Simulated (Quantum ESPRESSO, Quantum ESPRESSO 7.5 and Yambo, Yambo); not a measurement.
**WO3 (Pm-3m): G0W0 with and without spin-orbit coupling**

Is the spin-orbit change of the gap of WO3 (Pm-3m) the same in DFT and in GW?

Calculated with Quantum ESPRESSO 7.5 and Yambo 5.3.0; PBEsol and many-body steps on it, plane waves.

## 1. The starting structure

The structure is cubic, space group Pm-3m (No. 221). The conventional cell has a = 3.806 Å, b = 3.806 Å, c = 3.806 Å, α = 90.00°, β = 90.00°, γ = 90.00°. Nearest to W lie 6 O at 1.90 Å. Nearest to O lie 2 W at 1.90 Å. Farther neighbours and most contacts between anions are not listed.

Coordinates:

```cif
data_structure
_symmetry_space_group_name_H-M 'Pm-3m'
_symmetry_Int_Tables_number 221
_cell_length_a 3.8062
_cell_length_b 3.8062
_cell_length_c 3.8062
_cell_angle_alpha 90.000
_cell_angle_beta 90.000
_cell_angle_gamma 90.000
_cell_volume 55.14
loop_
_atom_site_label
_atom_site_type_symbol
_atom_site_symmetry_multiplicity
_atom_site_Wyckoff_symbol
_atom_site_fract_x
_atom_site_fract_y
_atom_site_fract_z
_atom_site_occupancy
W1 W 1 a 0.00000 0.00000 0.00000 1
O1 O 3 d 0.00000 0.00000 0.50000 1
```

The cell and positions are those that the Materials Project relaxed with its own functionals (PBE, PBE+U or r2SCAN), kept fixed. Spin-orbit coupling is left out unless a step names it.

## 2. Empty states on the mesh, 4×4×4 mesh, 83 bands

This step: Quantum ESPRESSO 7.5; DFT, PBEsol, plane waves, norm-conserving pseudopotentials.

The sums over transitions need many empty states on a uniform mesh; this step solves for them.

Input file pw.in:

```
&control
  calculation = 'nscf'
  prefix = 'x'
  outdir = 'o'
  pseudo_dir = 'pseudo'
/
&system
  ibrav = 0
  nat = 4
  ntyp = 2
  ecutwfc = 72.0
  nbnd = 83
  force_symmorphic = .true.
/
&electrons
  conv_thr = 1e-9
  electron_maxstep = 80
  diago_full_acc = .true.
  diago_thr_init = 5e-6
/
ATOMIC_SPECIES
  W 183.84 W.upf
  O 15.999 O.upf
CELL_PARAMETERS angstrom
  3.8062047500 0.0000000000 0.0000000000
  0.0000000000 3.8062047500 0.0000000000
  0.0000000000 0.0000000000 3.8062047500
ATOMIC_POSITIONS crystal
  W 0.0000000000 0.0000000000 0.0000000000
  O 0.0000000000 0.0000000000 0.5000000000
  O 0.0000000000 0.5000000000 0.0000000000
  O 0.5000000000 0.0000000000 0.0000000000
K_POINTS automatic
  4 4 4 0 0 0
```

Command:

```
OMP_NUM_THREADS=1 mpirun -n 4 pw.x -nk 4 -in pw.in > pw.out
```

What it wrote:

```text
Program PWSCF v.7.5 starts

     This program is part of the open-source Quantum ESPRESSO suite
     for quantum simulation of materials; please cite
         "P. Giannozzi et al., J. Phys.:Condens. Matter 21 395502 (2009);
         "P. Giannozzi et al., J. Phys.:Condens. Matter 29 465901 (2017);
         "P. Giannozzi et al., J. Chem. Phys. 152 154105 (2020);
     in publications or presentations arising from this work. More details at

     Atomic positions and unit cell read from directory:
     o/x.save/

     Message from routine setup:
[...]
64.1798  65.1638  65.5798

          k = 0.0000 0.0000-0.5000 (  3868 PWs)   bands (ev):

[...]
55.8613  56.0807  56.6513  56.6513  57.0523  57.0523  58.0469  58.1975
    60.3145  61.6366  61.6366  62.1978  64.0367  64.5386  64.5386  65.1116
    65.3754  65.3754  66.3446

          k = 0.0000 0.2500 0.2500 (  3824 PWs)   bands (ev):

     [... further k-points ...]

     highest occupied, lowest unoccupied level (ev):     5.9305    6.5158

     XML data file, pseudopotentials, collected wavefunctions

=------------------------------------------------------------------------------=
   JOB DONE.
=------------------------------------------------------------------------------=
```

It took 8.2 s on 4 MPI ranks of Arm Neoverse V1, shared host; peak memory 0.32 GiB; 32 s of CPU time.

Numbers from this step:

* gap: 0.5853 eV
* k of the valence top: -0.5, -0.5, -0.5
* k of the conduction bottom: 0, 0, 0
* least direct gap: 1.637 eV
* k points computed: 10
* lowest point of the top converged band, above the valence top: 57.2512 eV

On this mesh the gap is 0.585 eV.

The density comes from a self-consistent run that is not shown.

## 3. Conversion and set-up

This step: Yambo 5.3.0; conversion and set-up on PBEsol, plane waves, norm-conserving pseudopotentials.

The states are converted to the many-body program's format and the q mesh is built.

Command:

```
(cd o/x.save; p2y > p2y.log; mv SAVE ../..); yambo > setup.log
```

What it wrote:

```text
 Yambo, version 5.3.0

 [02] CORE Variables Setup
 =========================

  [02.01] Unit cells
  ==================

  Cell kind             :  CUB
  Atoms in the cell     :  W  O
  number of W  atoms    :  1
  number of O  atoms    :  3

  List of atomic masses
  Mass of W     :  183.8400
  Mass of O     :  15.99900

  List of atomic coordinates    : [cc]
  W1       :  0.000000  0.000000  0.000000  order 1
  O1       :  0.000000  0.000000  3.596342  order 2
  O2       :  0.000000  3.596342  0.000000  order 3
  O3       :  3.596342  0.000000  0.000000  order 4

[...]
IBZ Q-points                                      :  10
 BZ  Q-points                                      :   64

 K/Q-points units:
 rlu = crystal or reduced units; cc = cartesian coordinates; iku = interal k-units

 Q [ 1]         [rlu]:  0.000000  0.000000  0.000000
 Q [ 2]         [rlu]:  0.000000  0.000000  0.250000
 Q [ 3]         [rlu]:  0.000000  0.000000 -0.500000
[...]
Q [ 8]         [rlu]:  0.250000  0.250000 -0.500000
 Q [ 9]         [rlu]:  0.250000 -0.500000 -0.500000
 Q [10]         [rlu]: -0.500000 -0.500000 -0.500000

  [03.01] X indexes
  =================

   [03.01.01] Sigma indexes
   ========================

 [06] Game Over & Game summary
```

## 4. Scalar-relativistic

Now the one-shot GW correction: screening in the RPA, then the self-energy of the levels asked for.

This step: G0W0 on PBEsol, plane waves, norm-conserving pseudopotentials.

Input file gw1.in:

```
HF_and_locXC
gw0
dyson
ppa
em1d
rim_cut
RandQpts= 1000000
RandGvec= 1 RL
EXXRLvcs= 72 Ry
VXCRLvcs= 288 Ry
Chimod= "HARTREE"
% BndsRnXp
 1 | 83 |
%
NGsBlkXp= 8.5 Ry
% LongDrXp
 1 | 1 | 1 |
%
% GbndRnge
 1 | 83 |
%
DysSolver= "n"
ExtendOut
PPAPntXp= 27.21138 eV
% QPkrange
 10 | 10 | 15 | 18 |
 1 | 1 | 15 | 18 |
%
```

Command:

```
OMP_NUM_THREADS=1 mpirun -n 4 yambo -F gw1.in -J gw1 -C gw1 > gw1.log
```

What it wrote:

```text
 Yambo, version 5.3.0

 [02] CORE Variables Setup
 =========================

  [... cell, symmetries and grids as in the set-up ...]

  [02.05] Energies & Occupations
  ==============================

  [X] === General ===
  [X] Electronic Temperature                        :  0.000000  0.000000 [eV K]
  [X] Bosonic    Temperature                        :  0.000000  0.000000 [eV K]
  [X] Finite Temperature mode                       : no
  [X] El. density                                   :  0.58033E+24 [cm-3]
  [X] Fermi Level                                   :  5.930474 [eV]

  [X] === Gaps and Widths ===
  [X] Conduction Band Min                           :  0.585310 [eV]
  [X] Valence Band Max                              :  0.000000 [eV]
  [X] Filled Bands                                  :  16
  [X] Empty Bands                                   :   17   83
  [X] Direct Gap                                    :  1.637047 [eV]
  [X] Direct Gap localized at k                     :  1
  [X] Indirect Gap                                  :  0.585310 [eV]
  [X] Indirect Gap between kpts                     :  10   1
  [X] Last valence band width                       :  1.084427 [eV]
  [X] 1st conduction band width                     :  4.925426 [eV]

 [03] Transferred momenta grid and indexing
 ==========================================

 IBZ Q-points                                      :  10
 BZ  Q-points                                      :   64

 K/Q-points units:
 rlu = crystal or reduced units; cc = cartesian coordinates; iku = interal k-units

 Q [ 1]         [rlu]:  0.000000  0.000000  0.000000
 Q [ 2]         [rlu]:  0.000000  0.000000  0.250000
 Q [ 3]         [rlu]:  0.000000  0.000000 -0.500000
 Q [ 4]         [rlu]:  0.000000  0.250000  0.250000
 Q [ 5]         [rlu]:  0.000000  0.250000 -0.500000
 Q [ 6]         [rlu]:  0.000000 -0.500000 -0.500000
 Q [ 7]         [rlu]:  0.250000  0.250000  0.250000
 Q [ 8]         [rlu]:  0.250000  0.250000 -0.500000
 Q [ 9]         [rlu]:  0.250000 -0.500000 -0.500000
 Q [10]         [rlu]: -0.500000 -0.500000 -0.500000

 [04] Coloumb potential Random Integration (RIM)
 ===============================================

  [04.01] RIM initialization
  ==========================

  * Diagonal components only detected *

  8 x (sBL volume)        :  0.083325 [a.u.]
  sBZ random points       :  1000000
  Points outside the sBZ  :   7992674
  RL volume               :  0.666602 [a.u.]
  Integrated volume       :  0.667213 [a.u.]

  [04.02] RIM integrals
  =====================

  Gamma point sphere radius             :  0.079228 [a.u.]
  Points outside the sphere             :   799758
  [Int_sBZ(q=0) 1/q^2]*(Vol_sBZ)^(-1/3) =:  7.677921
                                 should be <:  7.795600

  Summary of Coulomb integrals for non-metallic bands |Q|[au] RIM/Bare

  Q [1] 0.100000E-4 0.984904 * Q [2] 0.218388 1.050352
  Q [4] 0.308847 1.048056 * Q [7] 0.378259 1.034451
  Q [3] 0.436776 1.019613 * Q [5] 0.488331 1.017752
  Q [8] 0.534939 1.015471 * Q [6] 0.617695 1.012155
  Q [9] 0.655164 1.010963 * Q [10] 0.756518 1.008585

 [05] Dipoles
 ============

  [05.01] Setup: observables and procedures
  =========================================

  [WARNING] [x,Vnl] slows the Dipoles computation. To neglect it rename the ns.kb_pp file

 [06] Dynamic Dielectric Matrix (PPA)
 ====================================

 [WR./gw1//ndb.pp]---------------------------------------------------------------
  Brillouin Zone Q/K grids (IBZ/BZ)                :   10   64   10   64
  RL vectors                                       :   4945 [WF]
  Coulomb cutoff potential                         : none
  Electronic Temperature                           :  0.000000 [K]
  Bosonic    Temperature                           :  0.000000 [K]
  PPA    diel. fun.  energies                      : Perdew, Burke & Ernzerhof SOL(X)+Perdew, Burke & Ernzerhof SOL(C)
[...]
X matrix size                                    :  171
  X band range                                     :    1   83
  X e/h energy range                               : -1.000000 -1.000000 [eV]
  X Time ordering                                  : R
  X Hxc Kernel                                     : HARTREE
  X Drude frequency                                :  0.000000  0.000000
  X poles                                          :  100.0000 [o/o]
  RL vectors in the sum                            :   4945
  [r,Vnl] included                                 : yes
  Field direction                                  :  0.577350E-5  0.577350E-5  0.577350E-5
  BZ energy Double Grid                            : no
  BZ energy DbGd points                            : 0
  BZ Q point size factor                           : -1.000000
  X Optical Averaged directions                    : none

 [07] Local Exchange-Correlation + Non-Local Fock
 ================================================

 [VXC] Plane waves :  30839
 [EXS] Plane waves :   3911

 QP @ state[ 1 ] K range:  1  1
 QP @ state[ 1 ] b range:  15  18
 QP @ state[ 2 ] K range:  10  10
 QP @ state[ 2 ] b range:  15  18

 [xc] Functional : Perdew, Burke & Ernzerhof SOL(X)+Perdew, Burke & Ernzerhof SOL(C)
 [xc] LIBXC used to calculate xc functional
  PP Number of Atomic Species                      :  2
  NLCC RL compoments                               :  30839
  PP Number of Atomic Species                      :  2
  NLCC RL compoments                               :  30839

 [xc] E_xc :  -17.86001 [Ha]
      E_xc :  -35.72002 [Ry]

  Local XC kind (lXC) : Perdew, Burke & Ernzerhof SOL(X)+Perdew, Burke & Ernzerhof SOL(C)
  Non-Local XC kind (nlXC) : Hartree-Fock

  Corrections @ K [1] :  [eV]
 <15|nlXC|15> = -25.14110  0.60150E-17 <15|lXC|15> = -20.31591  0.000000
 <16|nlXC|16> = -25.14103  0.20624E-17 <16|lXC|16> = -20.31592 -0.37763E-15
 <17|nlXC|17> = -11.47325  0.39304E-18 <17|lXC|17> = -16.43211  0.47204E-16
 <18|nlXC|18> = -11.47324 -0.16945E-17 <18|lXC|18> = -16.43211  0.56645E-15

  Corrections @ K [10] :  [eV]
 <15|nlXC|15> = -25.26702 -0.79611E-17 <15|lXC|15> = -20.34273 -0.37763E-15
 <16|nlXC|16> = -25.26700  0.34767E-17 <16|lXC|16> = -20.34275  0.11801E-16
 <17|nlXC|17> = -12.43684  0.88957E-18 <17|lXC|17> = -19.30132 -0.97359E-16
 <18|nlXC|18> = -12.43689  0.86596E-18 <18|lXC|18> = -19.30133 -0.70806E-16

  [07.01] Hartree-Fock occupations report
  =======================================

  [Hartree-Fock] === General ===
  [Hartree-Fock] Electronic Temperature             :  0.000000  0.000000 [eV K]
  [Hartree-Fock] Bosonic    Temperature             :  0.000000  0.000000 [eV K]
  [Hartree-Fock] Finite Temperature mode            : no
  [Hartree-Fock] El. density                        :  0.58033E+24 [cm-3]
  [Hartree-Fock] Fermi Level                        :  5.930474 [eV]

  [Hartree-Fock] === Gaps and Widths ===
  [Hartree-Fock] Conduction Band Min                :  0.613041 [eV]
  [Hartree-Fock] Valence Band Max                   : -0.005586 [eV]
  [Hartree-Fock] Filled Bands                       :  16
  [Hartree-Fock] Empty Bands                        :   17   83
  [Hartree-Fock] Direct Gap                         :  1.697468 [eV]
  [Hartree-Fock] Direct Gap localized at k          :  2
  [Hartree-Fock] Indirect Gap                       :  0.618627 [eV]
  [Hartree-Fock] Indirect Gap between kpts          :   9   2
  [Hartree-Fock] Last valence band width            :  5.871267 [eV]
  [Hartree-Fock] 1st conduction band width          :  11.76218 [eV]

 [08] Dyson equation: Newton solver
 ==================================

  [08.01] G0W0 (W PPA)
  ====================

  [  GW  ] Bands range     :    1   83
  [GW/PPA] G damping       :  0.100000 [eV]

  QP @ state[ 1 ] K range:  1  1
  QP @ state[ 1 ] b range:  15  18
  QP @ state[ 2 ] K range:  10  10
  QP @ state[ 2 ] b range:  15  18

   Sc/G bands                                       :    1   83
   Sc/G damping                                     :  0.100000 ev
   Sc bands terminator                              : no
   Sx RL components                                 :   3911

   QP @ state[ 1 ] K range                          :  1  1
   QP @ state[ 1 ] b range                          :  15  18
   QP @ state[ 2 ] K range                          :  10  10
   QP @ state[ 2 ] b range                          :  15  18
   GF energies kind                                 : Perdew, Burke & Ernzerhof SOL(X)+Perdew, Burke & Ernzerhof SOL(C)
   GF WF`s kind                                     : Perdew, Burke & Ernzerhof SOL(X)+Perdew, Burke & Ernzerhof SOL(C)
   Xs energies kind                                 : Perdew, Burke & Ernzerhof SOL(X)+Perdew, Burke & Ernzerhof SOL(C)
   Xs WF`s kind                                     : Perdew, Burke & Ernzerhof SOL(X)+Perdew, Burke & Ernzerhof SOL(C)

 [11] Game Over & Game summary
```

This step gave:

| Item | Value |
| --- | --- |
| G0W0 gap on the points computed | 1.440 eV |
| starting gap on the mesh | 0.5853 eV |
| k of the valence top | -0.5, -0.5, -0.5 |
| k of the conduction bottom | 0, 0, 0 |
| least direct G0W0 gap on the computed points | 2.593 eV |
| Z at the valence top | 0.7487 |
| Z at the conduction bottom | 0.8063 |

The gap on the mesh goes from 0.59 eV to 1.44 eV, a correction of +0.85 eV.

## 5. Empty states on the mesh, 4×4×4 mesh, 166 bands

This step: Quantum ESPRESSO 7.5; DFT, PBEsol with spin-orbit coupling, plane waves, norm-conserving pseudopotentials.

Edit pw.in of step 2 so:

```diff
@@ -11,4 +11,6 @@
   ecutwfc = 72.0
-  nbnd = 83
+  nbnd = 166
   force_symmorphic = .true.
+  noncolin = .true.
+  lspinorb = .true.
 /
```

Command:

```
OMP_NUM_THREADS=1 mpirun -n 4 pw.x -nk 4 -in pw.in > pw.out
```

What it wrote:

```text
[banner, memory and clock lines left out]
Program PWSCF v.7.5 starts

     Atomic positions and unit cell read from directory:
     o/x.save/

     Message from routine setup:
     using ibrav=0 with symmetry is DISCOURAGED, use correct ibrav instead

     G-vector sticks info

     bravais-lattice index     =            0
     lattice parameter (alat)  =       7.1927  a.u.
     unit-cell volume          =     372.1115 (a.u.)^3
     number of atoms/cell      =            4
     number of atomic types    =            2
     number of electrons       =        32.00
[...]
[... 9 further rows ...]
[...]
64.3939  64.3939  65.1683  65.1684  65.5941  65.5941

          k = 0.0000 0.0000-0.5000 (  3868 PWs)   bands (ev):

[...]
31.9594  31.9594  33.3835  33.3835  33.4775  33.4775  38.9499  38.9499
     [... 9 further rows ...]
    64.0307  64.0307  64.5386  64.5386  64.5388  64.5388  65.1703  65.1703
    65.3637  65.3638  65.4298  65.4298  66.3518  66.3518

          k = 0.0000 0.2500 0.2500 (  3824 PWs)   bands (ev):

     [... further k-points ...]

     highest occupied, lowest unoccupied level (ev):     5.9371    6.3403

     XML data file, pseudopotentials, collected wavefunctions
```

Run time: 49 s. Hardware: 4 MPI ranks; peak memory 0.67 GiB; 3.3 min of CPU time.

Numbers from this step:

```
gap                                                           : 0.4032 eV
k of the valence top                                          : -0.5, -0.5, -0.5
k of the conduction bottom                                    : 0, 0, 0
least direct gap                                              : 1.395 eV
k points computed                                             : 10
lowest point of the top converged band, above the valence top : 57.2443 eV
```

On this mesh the gap is 0.403 eV.

The density comes from a self-consistent run that is not shown, made with spin-orbit coupling and fully relativistic files.

(Part 1 of 2 ends here.)

[Paths, hosts, dates, memory and timing lines, banners, echoed tables and standing remarks are left out of the program output.]

[Logs are printed without paths, hosts, clocks, repeated set-up lines and the standing remarks that a program may print on its own settings, such as how far it seeks lower states.]

[Runs of the session that timed out or met a known fault of the program may be left out.]

[Hosts, paths, dates, database ids (printed as entryN), source tags and the programs' standing remarks are cut or masked in the printed files.]
